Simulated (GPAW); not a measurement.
# CuI (Marshite): one start, several treatments of the self-energy

Aim: compare treatments of exchange, screening and correlation for the gap of CuI (Marshite).

Method: PBE and many-body steps on it, plane waves, in GPAW 26.7.0.

This is a report of a sequence of runs, with most program output left out.

The database entry behind the starting cell differs from later determinations by our own check (about 0.15 % long (mineral sample)), so it need not match the best structure at ambient conditions.

### Step 1. Starting point

Symmetry: F-43m, No. 216, cubic system. The conventional cell has a = 6.063 Å, b = 6.063 Å, c = 6.063 Å, α = 90.00°, β = 90.00°, γ = 90.00°. Nearest to Cu lie 4 I at 2.63 Å. Nearest to I lie 4 Cu at 2.63 Å. Farther neighbours and most contacts between anions are not listed.

Structure file:

```xyz
2
Lattice="0.0000 3.0315 3.0315 3.0315 0.0000 3.0315 3.0315 3.0315 0.0000" Properties=species:S:1:pos:R:3 pbc="T T T"
Cu    1.5157    1.5157    1.5157
I     0.0000    0.0000    0.0000
```

The cell and positions come from the Crystallography Open Database and are kept as given unless a step says otherwise. Spin-orbit coupling is left out unless a step names it.

### Step 2. Empty states on the mesh, 4×4×4 mesh, 242 bands

This step: GPAW 26.7.0; DFT, PBE, plane waves, PAW.

The sums over transitions need many empty states on a uniform mesh; this step solves for them.

The input, run.py:

```python
import json
import numpy as np
from gpaw.mpi import world
from gpaw import GPAW

calc = GPAW('gs.gpw').fixed_density(kpts={'size': (4, 4, 4), 'gamma': True},
    parallel={'domain': 1, 'band': 1},
    txt='nscf.txt')
calc.diagonalize_full_hamiltonian(nbands=242)
calc.write('full.gpw', mode='all')
res = {}
kpts = calc.get_ibz_k_points()
res['kpts'] = kpts
res['eigenvalues'] = [calc.get_eigenvalues(kpt=k) for k in range(len(kpts))]
res['n_electrons'] = calc.get_number_of_electrons()

if world.rank == 0:
    with open('result.json', 'w') as f:
        json.dump(res, f, default=lambda x: x.tolist())
```

Started as:

```console
mpirun -n 8 gpaw python run.py
```

Run time: 8.2 s. Hardware: 8 MPI ranks of Intel Xeon Platinum 8488C (Sapphire Rapids), shared host; peak memory 3.1 GiB; 63 s of CPU time.

This step gave:

```yaml
gap: 1.138 eV
k_of_the_valence_top: 0, 0, 0
k_of_the_conduction_bottom: 0, 0, 0
least_direct_gap: 1.138 eV
k_points_computed: 8
lowest_point_of_the_top_converged_band_above_the_valence_top: 138.5158 eV
```

On this mesh the gap is 1.138 eV.

### Step 3. G0W0, Godby-Needs plasmon pole

G0W0 replaces the xc potential by the self-energy, built once from these orbitals. Only a window of levels is corrected, while the sums run over the empty bands that the input names.

This step: G0W0 with a vertex from the rALDA kernel on PBE, plane waves, PAW.

The input, run.py:

```python
import json
import numpy as np
from gpaw.mpi import world
from gpaw.response.g0w0 import G0W0

gw = G0W0('full.gpw',
    filename='gw',
    kpts=[0],
    bands=(7, 11),
    ecut=150,
    nbands=232,
    integrate_gamma='WS',
    ppa=True,
    xc='rALDA',
    fxc_mode=None,
    fxc_modes=['GWP', 'GWS', 'GWG'],
    do_GW_too=True)
gw.calculate()
res = {mode: {k: v for k, v in r.items() if k != 'sigma_eskwn'}
       for mode, r in gw.all_results.items()}

if world.rank == 0:
    with open('result.json', 'w') as f:
        json.dump(res, f, default=lambda x: x.tolist())
```

Started as:

```console
mpirun -n 8 gpaw python run.py
```

Run time: 5 min. Hardware: 8 MPI ranks; peak memory 8.4 GiB; 40 min of CPU time.

Numbers from this step:

```yaml
gap_with_the_vertex_in_the_polarisability: 1.731 eV
gap_with_the_vertex_in_the_self_energy: 2.521 eV
gap_with_the_vertex_in_both: 2.274 eV
g0w0_gap_on_the_points_computed: 2.027 eV
least_direct_g0w0_gap_on_the_computed_points: 2.027 eV
z_at_the_valence_top: 0.7398
z_at_the_conduction_bottom: 0.8118
starting_gap_on_the_mesh: 1.138 eV
k_of_the_valence_top: 0, 0, 0
k_of_the_conduction_bottom: 0, 0, 0
```

The gap on the mesh goes from 1.14 eV to 2.03 eV, a correction of +0.89 eV.

### Step 4. G0W0 with rALDA vertex

run.py: that of step 3 with these lines changed.

```diff
@@ -9,4 +9,4 @@
     bands=(7, 11),
-    ecut=150,
-    nbands=232,
+    ecut=90,
+    nbands=108,
     integrate_gamma='WS',
@@ -14,5 +14,3 @@
     xc='rALDA',
-    fxc_mode=None,
-    fxc_modes=['GWP', 'GWS', 'GWG'],
-    do_GW_too=True)
+    fxc_mode='GWG')
 gw.calculate()
```

Started as:

```console
mpirun -n 8 gpaw python run.py
```

Wall time 54 s (8 MPI ranks); peak memory 4.9 GiB.

Numbers from this step:

* quasiparticle gap on the points computed: 2.460 eV
* least direct quasiparticle gap on the computed points: 2.460 eV
* Z at the valence top: 0.7473
* Z at the conduction bottom: 0.8223
* starting gap on the mesh: 1.138 eV
* k of the valence top: 0, 0, 0
* k of the conduction bottom: 0, 0, 0

Against G0W0 in GPAW (4×4×4 mesh, 232 bands, screening to 150 eV, Godby-Needs plasmon pole), the gap moves by +0.433 eV.

### Step 5. Side by side

Times are wall times on 8 MPI ranks of Intel Xeon Platinum 8488C (Sapphire Rapids), shared host, good to a factor of about two.

| run | mesh | bands | screening cutoff (eV) | DFT gap (eV) | gap on the mesh (eV) | direct (eV) | time |
| --- | --- | --- | --- | --- | --- | --- | --- |
| G0W0, Godby-Needs plasmon pole | 4×4×4 | 232 | 150 | 1.138 | 2.027 | 2.027 | 5 min |
| G0W0 with rALDA vertex | 4×4×4 | 108 | 90 | 1.138 | 2.460 | 2.460 | 54 s |

### Step 6. Summary of results

| Quantity | Value |
| --- | --- |
| G0W0, Godby-Needs plasmon pole | 2.027 eV |
| G0W0 with rALDA vertex | 2.460 eV |
| known limits | not at the basis limit; d shell near the gap, gap tends to lie low; no spin-orbit coupling |

**Reading.** G0W0 with rALDA vertex: +0.433 eV against G0W0, Godby-Needs plasmon pole, at other bands or cutoff, so not like for like. With the rALDA kernel as a vertex the gap is 1.73 eV (in the polarisability), 2.52 eV (in the self-energy) and 2.27 eV (in both), against 2.03 eV without. Bands and cutoff are finite, so the gap is not at the basis limit. The miss can reach some tenths of an eV and take either sign; the mesh is an error of its own. These stock PAW sets were not made for GW; the filled d or f shell of I lies in the frozen core, which bears on start and correction. In the G0W0 runs levels were corrected at 1 k point alone, so a gap called «on the mesh» is the least over those, and an edge elsewhere would be missed. A d shell, filled or nearly so, lies near the gap. One-shot GW converges very slowly in bands there, not always from below, and on a semilocal start the gap tends to come out low; starts rich in exact exchange can overshoot instead. The many-body steps are scalar-relativistic: spin-orbit coupling is not in them.

[Paths, hosts, dates, memory and timing lines, banners, echoed tables and standing remarks are left out of the program output.]

[Logs are printed without paths, hosts, clocks, repeated set-up lines and the standing remarks that a program may print on its own settings, such as how far it seeks lower states.]

[Runs of the session that timed out or met a known fault of the program may be left out.]

[Hosts, paths, dates, database ids (printed as entryN), source tags and the programs' standing remarks are cut or masked in the printed files.]
